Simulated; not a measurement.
# H_i (antibonding, by B) (0) in a 96-atom cell of B (R-3m)

Aim: the structure, spin and electronic states of H_i (antibonding, by B) in B (R-3m) with charge 0. The model is a cell of 96 host atoms with 1 H put in.

Calculated with an electronic-structure code; plane-wave PAW DFT, PBEsol, HSE06 and PBE0; relaxation and single points of a defect supercell.

Most raw output is cut from this account.

In doubt: a hybrid run on one k-point (steps 3, 4), which bears on gaps, levels and energies.

## 1. Starting point

The cell holds 97 atoms: 96 B and 1 H. Its edges and angles: a = 10.057 Å, b = 10.057 Å, c = 10.057 Å, α = 58.0°, β = 58.0°, γ = 58.0°. It derives from B (space group R-3m). Nearest the centre at fractional (0.808, 0.544, 0.250): H97 at 0.01 Å, B81 at 1.17 Å, B54 at 1.50 Å, B80 at 1.58 Å, B60 at 1.64 Å, B58 at 1.95 Å, B52 at 2.01 Å, B26 at 2.27 Å.

Known beforehand: the electronic dielectric constant, (10.40, 10.40, 7.74), and the static one, (10.58, 10.58, 7.78), from a response run on this crystal (DFPT, PBEsol) at that run's own cell.

The cell's shortest repeat is 9.8 Å.

Spin is on, and the cell's moment is fixed at 1 μB.

## 2. Relaxing the atoms, PBEsol

Each atom starts 0.05 Å or so off its site in a random direction. Forces are taken at one point at (¼, ¼, ¼). The electron count is odd, so at least one spin is unpaired; this run locks the moment at 1 μB.

File q0_M1.relax/input.yaml:

```yaml
crystal:
  lattice:
    - [2.43814393, 1.40766305, 4.16643309]
    - [-2.43814393, 1.40766305, 4.16643309]
    - [0.0, -2.8153261, 4.16643309]
  atoms:
    - { symbol: B, position: [0.010617, 0.653823, 0.010617] }
    - { symbol: B, position: [0.010617, 0.010617, 0.653823] }
    - { symbol: B, position: [0.653823, 0.010617, 0.010617] }
    - { symbol: B, position: [0.346177, 0.989383, 0.989383] }
    - { symbol: B, position: [0.989383, 0.346177, 0.989383] }
    - { symbol: B, position: [0.989383, 0.989383, 0.346177] }
    - { symbol: B, position: [0.221588, 0.629808, 0.221588] }
    - { symbol: B, position: [0.221588, 0.221588, 0.629808] }
    - { symbol: B, position: [0.629808, 0.221588, 0.221588] }
    - { symbol: B, position: [0.370192, 0.778412, 0.778412] }
    - { symbol: B, position: [0.778412, 0.370192, 0.778412] }
    - { symbol: B, position: [0.778412, 0.778412, 0.370192] }
  supercell: [2, 2, 2]
  defects:
    - { interstitial: { symbol: H, position: [0.809338, 0.54359, 0.249125] } }
basis:
  ecutwfc: 420
  xc_grid: 2
hamiltonian:
  xc: pbesol
  pseudopotentials: { kind: paw, paw: { folder: soft_1 }, xc_functional: pbe }
kpoints:
  mp_grid: { grid: [1, 1, 1], shift: [0.25, 0.25, 0.25] }
magnetization:
  spin_polarized: true
  initial_magnetization: 1
  spin_locking: { lock_magnetization: hard }
scf:
  occupations: { method: fixed }
  max_iter: 80
output:
  forces: true
  charged_corrections:
    epsilon: [10.4, 10.4, 7.74]
    static_epsilon: [10.58, 10.58, 7.78]
    defect_position: [0.808425, 0.544101, 0.249636]
relax:
  f_tol: 0.02
  max_steps: 60
  random_displacement: { amplitude: 0.05, seed: 1722 }
checkpoint:
  write: "../q0_M1.relax.run"
  compress: false
  write_wavefunctions: true
  write_every: 100000
```

Run with:

```sh
dft run input.yaml --threads 4 --pin off --max-ram 18841MiB --backend cpu --events-out ev --progress --plain --runs-dir out
```

Run time: 3.6 min. Hardware: 4 threads of Arm Neoverse V1, shared host; peak memory 2 GiB.

Relaxation path:

```csv
step,energy less that of the first step (eV),largest force component (eV/Å)
1,0.0000,2.5349
2,-2.2225,1.2917
3,-3.2840,0.6884
4,-3.4506,0.6746
5,-3.5990,0.2848
6,-3.6747,0.2449
7,-3.7198,0.1454
8,-3.7484,0.1621
9,-3.7414,0.2011
10,-3.7598,0.0718
11,-3.7611,0.1336
12,-3.7628,0.0592
13,-3.7645,0.0180
14,-3.7645,0.0179
```

Relaxation step 9 was tried and not accepted.

The atoms that moved most (Å, from the sites as typed, ahead of the random displacement, the mean shift of all atoms taken out):

| atom | dx | dy | dz | length |
| --- | --- | --- | --- | --- |
| H97 | -0.761 | 0.711 | 0.693 | 1.251 |
| B81 | 0.063 | 0.023 | 0.105 | 0.124 |
| B54 | 0.113 | 0.008 | 0.023 | 0.115 |
| B89 | 0.073 | 0.074 | 0.023 | 0.107 |
| B79 | -0.057 | -0.068 | -0.052 | 0.102 |
| B80 | -0.076 | -0.033 | -0.052 | 0.097 |
| B35 | -0.027 | -0.067 | -0.029 | 0.078 |
| B16 | 0.063 | 0.025 | -0.018 | 0.070 |

The largest force component ends at 0.0179 eV/Å, within the tolerance of 0.02 eV/Å. The energy fell by 3.76 eV, counted from the randomly displaced start.

Neighbours of H97 at the end:

| atom | distance (Å) |
| --- | --- |
| B81 | 1.284 |
| B89 | 2.020 |
| B54 | 2.026 |
| B79 | 2.056 |
| B80 | 2.060 |
| B25 | 2.428 |
| B26 | 2.433 |
| B84 | 2.512 |
| B83 | 2.515 |

## 3. Geometry, HSE06

A change of functional changes the forces, most of all where a carrier localises, so the structure is relaxed again under HSE06.

File q0_M1.hrelax/input.yaml:

```yaml
crystal:
  checkpoint: "../q0_M1.relax.run"
  host: checkpoint
basis:
  ecutwfc: 420
  xc_grid: 2
hamiltonian:
  xc: hse06
  pseudopotentials: { kind: paw, paw: { folder: soft_1 } }
kpoints:
  mp_grid: { grid: [1, 1, 1], shift: [0.25, 0.25, 0.25] }
magnetization:
  spin_polarized: true
  initial_magnetization: 1
  spin_locking: { lock_magnetization: hard }
scf:
  occupations: { method: fixed }
  max_iter: 80
output:
  forces: true
  charged_corrections:
    epsilon: [10.4, 10.4, 7.74]
    static_epsilon: [10.58, 10.58, 7.78]
    defect_position: [0.808425, 0.544101, 0.249636]
relax:
  f_tol: 0.03
  max_steps: 40
  escape_saddle: false
checkpoint:
  read: "../q0_M1.relax.run"
  write: "../q0_M1.hrelax.run"
  compress: false
  write_wavefunctions: true
  write_every: 100000
```

It took 47 min on 4 threads; peak memory 3.4 GiB.

Step by step:

```csv
step,energy less that of the first step (eV),largest force component (eV/Å)
1,0.0000,0.2446
2,-0.0226,0.1726
3,-0.0353,0.1880
4,-0.0427,0.1976
5,-0.0632,0.2386
6,-0.0753,0.5133
7,-0.0837,0.0944
8,-0.0837,0.0937
9,-0.0852,0.0384
10,-0.0853,0.0341
11,-0.0856,0.0076
```

The atoms that moved most (Å):

```csv
atom,dx,dy,dz,length
H97,-0.171,-0.111,-0.389,0.439
B81,0.146,0.083,-0.016,0.168
B79,-0.064,-0.041,0.015,0.077
B80,-0.067,-0.031,0.017,0.075
B36,-0.052,-0.001,0.007,0.053
B35,-0.027,-0.044,0.007,0.052
B54,0.027,0.024,0.006,0.037
B58,-0.026,0.020,0.016,0.037
```

The largest force component ends at 0.0076 eV/Å, within the tolerance of 0.03 eV/Å. The energy fell by 0.09 eV.

Neighbours of H97 at the end:

```csv
atom,distance (Å)
B81,1.235
B80,1.736
B79,1.748
B54,2.239
B89,2.243
B52,2.529
B88,2.541
B60,2.597
B95,2.603
```

## 4. Levels and charges at this geometry

This run also reports how far each state near the gap is spread, and the spin density at the nuclei.

File q0_M1.hyb/input.yaml:

```yaml
crystal:
  checkpoint: "../q0_M1.hrelax.run"
  host: checkpoint
basis:
  ecutwfc: 420
  xc_grid: 2
hamiltonian:
  xc: hse06
  pseudopotentials: { kind: paw, paw: { folder: soft_1 } }
kpoints:
  mp_grid: { grid: [1, 1, 1], shift: [0.25, 0.25, 0.25] }
magnetization:
  spin_polarized: true
  initial_magnetization: 1
  spin_locking: { lock_magnetization: hard }
scf:
  occupations: { method: fixed }
  max_iter: 80
output:
  forces: true
  charged_corrections:
    epsilon: [10.4, 10.4, 7.74]
    static_epsilon: [10.58, 10.58, 7.78]
    defect_position: [0.808425, 0.544101, 0.249636]
  eigenvalues: true
  eigenstates: { localisation: true }
  populations: true
  efg: {}
  write_density: true
  write_potential: true
  volumetric_format: npy
checkpoint:
  read: "../q0_M1.hrelax.run"
  write: "../q0_M1.hyb.run"
  compress: false
  write_wavefunctions: false
  write_every: 100000
```

Elapsed: 4.2 min, on 4 threads; peak memory 2.9 GiB.

States next to the filling edge at the first k-point, on the run's own zero (eigenstates.tsv). The participation number counts the atoms that a state is spread over, of 97; bands count from 0.

| spin | band | energy (eV) | occupation | participation | largest share on | share |
| --- | --- | --- | --- | --- | --- | --- |
| down | 138 | 7.304 | 1.00 | 54.2 | B16 | 0.04 |
| down | 139 | 7.586 | 1.00 | 43.2 | B50 | 0.03 |
| down | 140 | 7.595 | 1.00 | 45.1 | B73 | 0.04 |
| down | 141 | 7.600 | 1.00 | 43.1 | B16 | 0.05 |
| down | 142 | 8.429 | 1.00 | 72.5 | B34 | 0.02 |
| down | 143 | 8.704 | 1.00 | 67.8 | B33 | 0.02 |
| down | 144 | 10.494 | 0.00 | 19.9 | B79 | 0.12 |
| down | 145 | 11.101 | 0.00 | 84.0 | B8 | 0.02 |
| down | 146 | 11.102 | 0.00 | 85.5 | B35 | 0.02 |
| down | 147 | 11.133 | 0.00 | 85.9 | B82 | 0.02 |
| down | 148 | 11.261 | 0.00 | 65.6 | B21 | 0.03 |
| up | 139 | 7.568 | 1.00 | 41.8 | B62 | 0.04 |
| up | 140 | 7.577 | 1.00 | 43.0 | B28 | 0.05 |
| up | 141 | 7.585 | 1.00 | 43.8 | B6 | 0.04 |
| up | 142 | 8.414 | 1.00 | 70.3 | B34 | 0.02 |
| up | 143 | 8.693 | 1.00 | 66.0 | B33 | 0.02 |
| up | 144 | 9.030 | 1.00 | 15.4 | B79 | 0.13 |
| up | 145 | 11.082 | 0.00 | 84.1 | B43 | 0.02 |
| up | 146 | 11.086 | 0.00 | 83.8 | B35 | 0.02 |
| up | 147 | 11.113 | 0.00 | 88.9 | B82 | 0.02 |
| up | 148 | 11.226 | 0.00 | 64.1 | B82 | 0.03 |
| up | 149 | 11.334 | 0.00 | 81.8 | B36 | 0.02 |

Under HSE06 at one point at (¼, ¼, ¼), the highest filled state is spin up, spread over 15 of 97 atoms, and the lowest empty one, 1.46 eV above it, is spin down, spread over 20 of 97 atoms.

Valence electrons by atom (Löwdin), nearest atoms first, with the excess over far atoms of the same element, which can also hold differences between inequivalent host sites (the log counts sites from 0):

```csv
atom,distance from the centre (Å),electrons,excess
H97,1.14,0.804,-
B81,1.19,3.052,0.072
B54,1.64,3.006,0.026
B60,1.65,2.951,-0.029
B80,1.74,2.961,-0.018
B58,1.91,2.929,-0.051
B52,1.98,3.035,0.055
B26,2.31,3.036,0.057
```

The largest moments in the atoms' spheres: B79 0.10, B80 0.10, H97 0.08, B81 0.03, B35 0.02, B36 0.02 μB.

Contact couplings A = (2/3) μ0 ge μB gN μN ρs / (2S h), for each element's most abundant magnetic isotope:

```
atom  isotope  distance from the centre (Å)  contact spin density (e/Å³)  A (MHz)
 H97       1H                          1.14                        0.453    300.3
 B79      11B                          2.62                        0.841    178.8
 B80      11B                          1.74                        0.825    175.3
 B81      11B                          1.19                        0.536    114.0
  B7      11B                          2.89                        0.136     28.9
 B44      11B                          3.75                        0.136     28.9
 B35      11B                          3.46                        0.130     27.7
 B36      11B                          4.02                        0.127     27.0
 B64      11B                          3.77                       0.0465      9.9
  B9      11B                          4.70                       0.0463      9.8
```

Spin density in the bc plane at fractional x = 0.808, through the centre, with atoms of B and H within 0.45 Å of it.

Values in e/Å³, 13 rows by 16 columns, each cell a mean:
```
0.00 0.00 0.00 0.00 0.00 0.00 0.00 0.00 0.00 0.00 0.00 0.00 0.00 0.00 0.00 0.00
0.00 0.00 0.00 0.00 0.00 0.00 0.00 0.00 0.00 0.00 0.00 0.00 0.00 0.00 0.00 0.00
0.00 0.00 0.00 0.00 0.00 0.00 0.00 0.00 0.00 0.00 0.00 0.00 0.00 0.00 0.00 0.00
0.00 0.00 0.00 0.00 0.00 0.00 0.00 0.00 0.00 0.00 0.00 0.00 0.00 0.00 0.00 0.00
0.00 0.00 0.00 0.00 0.00 0.00 0.00 0.00 0.00 0.00 0.00 0.00 0.00 0.00 0.00 0.00
0.00 0.00 0.00 0.00 0.00 0.00 0.00 0.00 0.00 0.00 0.00 0.00 0.00 0.00 0.00 0.00
0.00 0.00 0.00 0.00 0.00 0.00 0.00 0.00 0.00 0.00 0.00 0.00 0.00 0.00 0.00 0.00
0.00 0.00 0.00 0.00 0.00 0.00 0.00 0.00 0.00 0.00 0.00 0.00 0.00 0.00 0.00 0.00
0.00 0.00 0.00 0.00 0.00 0.00 0.00 0.00 0.00 0.00 0.00 0.00 0.00 0.00 0.00 0.00
0.00 0.00 0.00 0.00 0.00 0.00 0.00 0.00 0.00 0.02 0.02 0.01 0.00 0.00 0.00 0.00
0.00 0.00 0.00 0.00 0.00 0.00 0.00 0.00 0.01 0.08 0.17 0.07 0.01 0.00 0.00 0.00
0.00 0.00 0.00 0.00 0.00 0.00 0.00 0.00 0.00 0.03 0.13 0.08 0.01 0.00 0.00 0.00
0.00 0.00 0.00 0.00 0.00 0.00 0.00 0.00 0.00 0.00 0.01 0.01 0.00 0.00 0.00 0.00
```
Columns run along b (10.1 Å), rows up along c (10.1 Å). Atoms in or near the plane, at fractional coordinates: B at (0.00, 0.01), B at (0.11, 0.11), B at (0.00, 0.51), B at (0.11, 0.61), B at (0.50, 0.01), B at (0.60, 0.10), B at (0.51, 0.50), B at (0.61, 0.61), H at (0.69, 0.19).

Valence density in the bc plane at fractional x = 0.808, through the centre, with atoms of B and H within 0.45 Å of it. It is the smooth field of the valence electrons, not physical close to the nuclei.

Ten even steps from '_' (0.30 × 1e-1 e/Å³) to '@' (9.35 × 1e-1 e/Å³), each cell a mean:
```
%%********++==::........==##%%##**++++++==::..__..::==##
==========++++==::......::--==++============::......::--
..::::::::--==++==--::........::::::::--==++==--::......
__________..::==++++--::..____________..::==++++--::..__
______________::--++++--::..______________..--++==--::..
::....__________..--++++--::......__________..--====--::
==----..__________..--++++====--::..__________..--======
******==::..________::==++******++==::..________::==++**
##%%**++++::..______..--++**##%%**++++::..______..--++**
##%%##++**++::______..::++**##%%%%++**==::______..--++**
##%%%%%%##**--..____..--++**####%%%%##++--..____..--++##
**########++--::..__..::++%%****####**++--::..__..--**%%
%%##******++==::..__....==##%%##******++==::..__..::==##
++++======++==--::......::--++++======++====::......::--
::::::::::--======--::......::::::::::--==++==--........
__________..::==++++--::..__________....::==++++--::..__
______________..--++++--::..______________::--++++--::..
......__________..--++++--::........________..--++==--::
==----..__________..--======------====::______..--======
****++==::..________::--==++++++**%%@@**::______::==++++
##%%**++++::..______..::==++******##@@%%--..____..--++**
##%%##++**==::______..::==****####**##**--..____..--++**
####%%%%##++--..____..--++****######**==::..____..--**##
**######**++--....__..::**%%****##**++==--..____..--**%%
```
Columns run along b (10.1 Å), rows up along c (10.1 Å). Atoms in or near the plane, at fractional coordinates: B at (0.00, 0.01), B at (0.11, 0.11), B at (0.00, 0.51), B at (0.11, 0.61), B at (0.50, 0.01), B at (0.60, 0.10), B at (0.51, 0.50), B at (0.61, 0.61), H at (0.69, 0.19).

(Part 1 of 2 ends here.)

[Logs are printed without paths, hosts, clocks, repeated set-up lines and the standing remarks that a program may print on its own settings, such as how far it seeks lower states.]

[Hosts, paths, dates, database ids (printed as entryN), source tags and the programs' standing remarks are cut or masked in the printed files.]

[A defect's name tells the site on which it was built; relaxed atoms can leave that site.]

[For some hosts the program warned that the k-mesh of the response run may be too coarse for force constants and the static dielectric constant; such warnings are not shown here.]
